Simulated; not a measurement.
**Magnetic state of CrBr2 from several starts**

Wanted: the moments of CrBr2 and the energy of each order that was tried.

Method: PBEsol with U = 3.5 eV on Cr d; plane-wave spin-polarised DFT, collinear, PAW, self-consistent single point; PAW set soft_1.

Report form: the programs' logs are mostly left out.

### Step 1. Set-up

It takes space group C2/m (No. 12, monoclinic). Conventional cell: a = 7.489 Å, b = 3.662 Å, c = 6.507 Å, α = 90.00°, β = 96.41°, γ = 90.00°. Nearest to Cr lie 6 Br at 2.55 to 3.20 Å. Nearest to Br lie 3 Cr at 2.55 to 3.20 Å. Farther neighbours and most contacts between anions are not listed.

### Step 2. Run 1 (ferro +)

The first start has every moment pointing the same way.

Input file input.yaml:

```yaml
crystal:
  lattice:
    - [3.744669, -1.831055, 0.0]
    - [3.744669, 1.831055, 0.0]
    - [-0.726847, 0.0, 6.465946]
  atoms:
    - { symbol: Cr, position: [0.0, 0.0, 0.0], spin: 3.0 }
    - { symbol: Br, position: [0.645774, 0.645774, 0.233228] }
    - { symbol: Br, position: [0.354226, 0.354226, 0.766772] }
magnetization:
  spin_polarized: true
kpoints:
  mp_grid: { grid: [8, 8, 4] }
hamiltonian:
  xc: pbesol
  hubbard:
    sites: [{ species: Cr, l: d, u_eff: 3.5 }]
    projectors: ortho-atomic
  pseudopotentials: { kind: paw, paw: { folder: soft_1 }, xc_functional: pbe }
scf:
  occupations: { method: fermi_dirac, width: 0.05 }
checkpoint:
  write: ground.run
  compress: false
  write_wavefunctions: false
  write_every: 100000
```

Run with:

```bash
$ dft run input.yaml --threads 4 --pin off --max-ram 8192MiB --backend cpu --events-out ev --progress --plain --runs-dir out
```

Elapsed: 4.3 s, on 4 threads of Arm Neoverse V2, shared host; peak memory 0.52 GiB.

Site moment by atom:

| atom | site moment (μB) |
| --- | --- |
| Cr1 | 3.59 |
| Br2 | -0.06 |
| Br3 | -0.06 |

The run ends ferromagnetic, with moments up to 3.59 μB.

### Step 3. Run 2 (antiferro q=(0,1/2,0) +−)

Wavevectors q are in fractions of the reciprocal vectors of the first cell as typed.

Now an order with opposed moments, at the same cutoff and smearing.

The shells start from the occupation matrices of the lowest run so far, in the hope that the orders share one orbital state.

This order needs a doubled cell of 6 atoms.

Input file input.yaml:

```yaml
crystal:
  lattice:
    - [3.744669, -1.831055, 0.0]
    - [7.489338, 3.66211, 0.0]
    - [-0.726847, 0.0, 6.465946]
  atoms:
    - { symbol: Cr, position: [0.0, 0.0, 0.0], spin: 3.0 }
    - { symbol: Cr, position: [0.0, 0.5, 0.0], spin: -3.0 }
    - { symbol: Br, position: [0.645774, 0.322887, 0.233228] }
    - { symbol: Br, position: [0.645774, 0.822887, 0.233228] }
    - { symbol: Br, position: [0.354226, 0.177113, 0.766772] }
    - { symbol: Br, position: [0.354226, 0.677113, 0.766772] }
magnetization:
  spin_polarized: true
kpoints:
  mp_grid: { grid: [8, 4, 4] }
hamiltonian:
  xc: pbesol
  hubbard:
    occupation_matrices:
      a0_more:
        matrix:
          - [0.9937, 0.0012, 0.0, -0.0001, 0.0]
          - [0.0012, 0.9879, 0.0, -0.0047, 0.0]
          - [0.0, 0.0, 0.5344, 0.0, 0.2804]
          - [-0.0001, -0.0047, 0.0, 0.9905, 0.0]
          - [0.0, 0.0, 0.2804, 0.0, 0.8244]
      a0_less:
        matrix:
          - [0.0334, -0.0061, 0.0, 0.0036, 0.0]
          - [-0.0061, 0.0446, 0.0, 0.0106, 0.0]
          - [0.0, 0.0, 0.1371, 0.0, -0.0663]
          - [0.0036, 0.0106, 0.0, 0.048, 0.0]
          - [0.0, 0.0, -0.0663, 0.0, 0.0716]
    sites:
      - { site: 0, l: d, u_eff: 3.5, starting_ns: [{ spin: up, occupation_matrix: a0_more }, { spin: down, occupation_matrix: a0_less }] }
      - { site: 1, l: d, u_eff: 3.5, starting_ns: [{ spin: up, occupation_matrix: a0_less }, { spin: down, occupation_matrix: a0_more }] }
    projectors: ortho-atomic
  pseudopotentials: { kind: paw, paw: { folder: soft_1 }, xc_functional: pbe }
scf:
  occupations: { method: fermi_dirac, width: 0.05 }
  lower_state_search: "off"
checkpoint:
  write: ground.run
  compress: false
  write_wavefunctions: false
  write_every: 100000
```

Run time: 6 s. Hardware: 4 threads; peak memory 0.98 GiB.

Site moment by atom:

| atom | site moment (μB) |
| --- | --- |
| Cr1 | 3.58 |
| Cr2 | -3.58 |
| Br3 | -0.01 |
| Br4 | 0.01 |
| Br5 | 0.01 |
| Br6 | -0.01 |

The run ends antiferromagnetic, with moments up to 3.58 μB, 0.0842 meV an atom below the first run in free energy.

### Step 4. Run 3 (antiferro q=(1/2,1/2,0) +−)

A self-consistent run from these starting moments shows which magnetic state they lead to.

To compare like with like, the orbital state of the lowest run so far is carried over.

This order needs a doubled cell of 6 atoms.

This run holds the same structure in another cell (a 4.168 → 8.337 Å, b 8.337 → 7.489 Å, α 95.8 → 96.4°, γ 52.1 → 26.1°).

Input file input.yaml:

```yaml
crystal:
  lattice:
    - [7.489338, -3.66211, 0.0]
    - [7.489338, 0.0, 0.0]
    - [-0.726847, 0.0, 6.465946]
  atoms:
    - { symbol: Cr, position: [0.0, 0.0, 0.0], spin: 3.0 }
    - { symbol: Cr, position: [0.5, 0.0, 0.0], spin: -3.0 }
    - { symbol: Br, position: [0.0, 0.645774, 0.233228] }
    - { symbol: Br, position: [0.5, 0.645774, 0.233228] }
    - { symbol: Br, position: [0.0, 0.354226, 0.766772] }
    - { symbol: Br, position: [0.5, 0.354226, 0.766772] }
magnetization:
  spin_polarized: true
kpoints:
  mp_grid: { grid: [4, 8, 4] }
hamiltonian:
  xc: pbesol
  hubbard:
    occupation_matrices:
      a0_more:
        matrix:
          - [0.9932, 0.0014, 0.0, -0.0002, 0.0]
          - [0.0014, 0.9871, -0.0021, -0.0044, 0.0015]
          - [0.0, -0.0021, 0.5349, -0.0009, 0.281]
          - [-0.0002, -0.0044, -0.0009, 0.9905, 0.0007]
          - [0.0, 0.0015, 0.281, 0.0007, 0.8232]
      a0_less:
        matrix:
          - [0.0349, -0.0058, 0.0, 0.0027, -0.0001]
          - [-0.0058, 0.0476, -0.0007, 0.0107, -0.0004]
          - [0.0, -0.0007, 0.1384, -0.0004, -0.0667]
          - [0.0027, 0.0107, -0.0004, 0.0477, -0.0003]
          - [-0.0001, -0.0004, -0.0667, -0.0003, 0.0721]
    sites:
      - { site: 0, l: d, u_eff: 3.5, starting_ns: [{ spin: up, occupation_matrix: a0_more }, { spin: down, occupation_matrix: a0_less }] }
      - { site: 1, l: d, u_eff: 3.5, starting_ns: [{ spin: up, occupation_matrix: a0_less }, { spin: down, occupation_matrix: a0_more }] }
    projectors: ortho-atomic
  pseudopotentials: { kind: paw, paw: { folder: soft_1 }, xc_functional: pbe }
scf:
  occupations: { method: fermi_dirac, width: 0.05 }
  lower_state_search: "off"
checkpoint:
  write: ground.run
  compress: false
  write_wavefunctions: false
  write_every: 100000
```

Run time: 9.3 s. Hardware: 4 threads; peak memory 1.1 GiB.

Site moment by atom:

| atom | site moment (μB) |
| --- | --- |
| Cr1 | 3.59 |
| Cr2 | -3.59 |
| Br3 | 0.07 |
| Br4 | -0.07 |
| Br5 | 0.07 |
| Br6 | -0.07 |

The run ends antiferromagnetic, with moments up to 3.59 μB, 1.33 meV an atom below the first run in free energy.

### Step 5. Run 4 (antiferro q=(0,1/2,0) +−)

The density is converged from the given moments; the state reached depends on that start.

An open shell under U can end in several orbital states, so this order is run again from the occupation matrices of the lowest run so far.

Input file input.yaml:

```yaml
crystal:
  lattice:
    - [3.744669, -1.831055, 0.0]
    - [7.489338, 3.66211, 0.0]
    - [-0.726847, 0.0, 6.465946]
  atoms:
    - { symbol: Cr, position: [0.0, 0.0, 0.0], spin: 3.0 }
    - { symbol: Cr, position: [0.0, 0.5, 0.0], spin: -3.0 }
    - { symbol: Br, position: [0.645774, 0.322887, 0.233228] }
    - { symbol: Br, position: [0.645774, 0.822887, 0.233228] }
    - { symbol: Br, position: [0.354226, 0.177113, 0.766772] }
    - { symbol: Br, position: [0.354226, 0.677113, 0.766772] }
magnetization:
  spin_polarized: true
kpoints:
  mp_grid: { grid: [8, 4, 4] }
hamiltonian:
  xc: pbesol
  hubbard:
    occupation_matrices:
      a0_more:
        matrix:
          - [0.9937, 0.001, 0.0, -0.0001, 0.0]
          - [0.001, 0.9872, 0.0, -0.005, 0.0]
          - [0.0, 0.0, 0.536, 0.0, 0.2814]
          - [-0.0001, -0.005, 0.0, 0.9905, 0.0]
          - [0.0, 0.0, 0.2814, 0.0, 0.8222]
      a0_less:
        matrix:
          - [0.0334, -0.0054, 0.0, 0.004, 0.0]
          - [-0.0054, 0.0469, 0.0, 0.0113, 0.0]
          - [0.0, 0.0, 0.1378, 0.0, -0.0659]
          - [0.004, 0.0113, 0.0, 0.0479, 0.0]
          - [0.0, 0.0, -0.0659, 0.0, 0.0718]
    sites:
      - { site: 0, l: d, u_eff: 3.5, starting_ns: [{ spin: up, occupation_matrix: a0_more }, { spin: down, occupation_matrix: a0_less }] }
      - { site: 1, l: d, u_eff: 3.5, starting_ns: [{ spin: up, occupation_matrix: a0_less }, { spin: down, occupation_matrix: a0_more }] }
    projectors: ortho-atomic
  pseudopotentials: { kind: paw, paw: { folder: soft_1 }, xc_functional: pbe }
scf:
  occupations: { method: fermi_dirac, width: 0.05 }
  lower_state_search: "off"
checkpoint:
  write: ground.run
  compress: false
  write_wavefunctions: false
  write_every: 100000
```

It took 6 s on 4 threads; peak memory 0.99 GiB.

The run ends antiferromagnetic, with moments up to 3.58 μB, 0.0842 meV an atom below the first run in free energy.

It ends on the same state as the earlier run of this order.

### Step 6. Order 5, typed as ferro +

The same order again, its shells started from the orbital state of the lowest run.

input.yaml, as its differences from that of step 5:

```diff
@@ -3,3 +3,3 @@
     - [3.744669, -1.831055, 0.0]
-    - [7.489338, 3.66211, 0.0]
+    - [3.744669, 1.831055, 0.0]
     - [-0.726847, 0.0, 6.465946]
@@ -7,7 +7,4 @@
     - { symbol: Cr, position: [0.0, 0.0, 0.0], spin: 3.0 }
-    - { symbol: Cr, position: [0.0, 0.5, 0.0], spin: -3.0 }
-    - { symbol: Br, position: [0.645774, 0.322887, 0.233228] }
-    - { symbol: Br, position: [0.645774, 0.822887, 0.233228] }
-    - { symbol: Br, position: [0.354226, 0.177113, 0.766772] }
-    - { symbol: Br, position: [0.354226, 0.677113, 0.766772] }
+    - { symbol: Br, position: [0.645774, 0.645774, 0.233228] }
+    - { symbol: Br, position: [0.354226, 0.354226, 0.766772] }
 magnetization:
@@ -15,3 +12,3 @@
 kpoints:
-  mp_grid: { grid: [8, 4, 4] }
+  mp_grid: { grid: [8, 8, 4] }
 hamiltonian:
@@ -36,3 +33,2 @@
       - { site: 0, l: d, u_eff: 3.5, starting_ns: [{ spin: up, occupation_matrix: a0_more }, { spin: down, occupation_matrix: a0_less }] }
-      - { site: 1, l: d, u_eff: 3.5, starting_ns: [{ spin: up, occupation_matrix: a0_less }, { spin: down, occupation_matrix: a0_more }] }
     projectors: ortho-atomic
```

The job ended after 3.2 s (4 threads; peak memory 0.51 GiB).

The run ends ferromagnetic, with moments up to 3.59 μB.

It ends on the same state as the earlier run of this order.

### Step 7. The states side by side

Lowest of the starts tried; no proof of the ground state. Ranking, by row:

| typed order | final state | order kept | energy over the lowest (meV an atom) | energy (meV a magnetic atom) | largest moment (μB) | net moment (μB a cell) | atoms |
| --- | --- | --- | --- | --- | --- | --- | --- |
| antiferro q=(1/2,1/2,0) +- | antiferromagnetic | yes | 0 | 0 | 3.586 | 0 | 6 |
| antiferro q=(0,1/2,0) +- | antiferromagnetic | yes | 1.25 | 3.751 | 3.577 | 0 | 6 |
| ferro + | ferromagnetic | yes | 1.335 | 4.004 | 3.59 | 4 | 3 |

### Step 8. Against a Heisenberg model

Couplings from a run on the lowest state (constrained moments), the nearest shells, then any above a tenth of the largest J:

| pair | distance (Å) | mean J (meV) | range within the shell (meV) |
| --- | --- | --- | --- |
| Cr–Cr | 3.66 | 0.594 | 0 |
| Cr–Cr | 4.17 | -0.638 | 0 |
| Cr–Cr | 6.51 | 0.00167 | 0 |
| Cr–Cr | 6.65 | -6.5e-4 | 0 |
| Cr–Cr | 7.32 | -0.411 | 0 |
| Cr–Cr | 7.37 | 0.0196 | 0 |
| Cr–Cr | 7.47 | 0.00916 | 0 |
| Cr–Cr | 7.49 | -0.00725 | 0 |

With E = −Σ J e·e over ordered pairs, summed pair by pair out to 11.61 Å, the orders cost (meV a magnetic atom):

| typed order | self-consistent | from the couplings |
| --- | --- | --- |
| antiferro q=(1/2,1/2,0) +- | 0.0 | 0.0 |
| antiferro q=(0,1/2,0) +- | 3.8 | 4.9 |
| ferro + | 4.0 | 5.1 |

### Step 9. Summary of results

```yaml
lowest_state_found: antiferromagnetic (typed antiferro q=(1/2,1/2,0) +−)
largest_site_moment_in_that_state: 3.59 μB
net_moment_a_cell_in_that_state: 0 μB
next_state: antiferromagnetic, 3.75 meV a magnetic atom higher
```

What this shows: Of the runs that finished, the antiferromagnetic state from the start «antiferro q=(1/2,1/2,0) +−» lies lowest, with moments up to 3.59 μB, 3.8 meV a magnetic atom below the next, another antiferromagnetic state. The moments on Cr change by no more than 1 % between the orders, so they keep their size. A coupling run on the lowest state with moments reads a negative rotation (-0.035 meV a cell at q = (0.25, 0.12, -0.50) of its cell, a point of a coarse mesh), so another order, collinear or not, may lie lower; for orders in the ranking the self-consistent energies outweigh this reading. The couplings rank the orders as the self-consistent runs do; the largest miss is 1.17 meV, on an order at 3.75 meV.

To bear in mind: Only 3 distinct end states were reached, which is no proof of the ground state: further patterns and wavevectors are not in the ranking. The cell is a computed entry of a database, at its computed volume; whether it is the phase that this substance takes at low temperature was not checked, so the results belong to this structure alone. The program's own search for lower states was off in the run that this rests on.

[Logs and program files are shortened in this print: banners, set-up blocks, solver, clock and traceback lines can be left out without a mark of their own.]

[Logs are printed without paths, hosts, clocks, repeated set-up lines and the standing remarks that a program may print on its own settings, such as how far it seeks lower states.]

[Hosts, paths, dates, database ids (printed as entryN), source tags and the programs' standing remarks are cut or masked in the printed files.]

[Where a cell is said to come from a database of computed structures, the database is the Materials Project.]
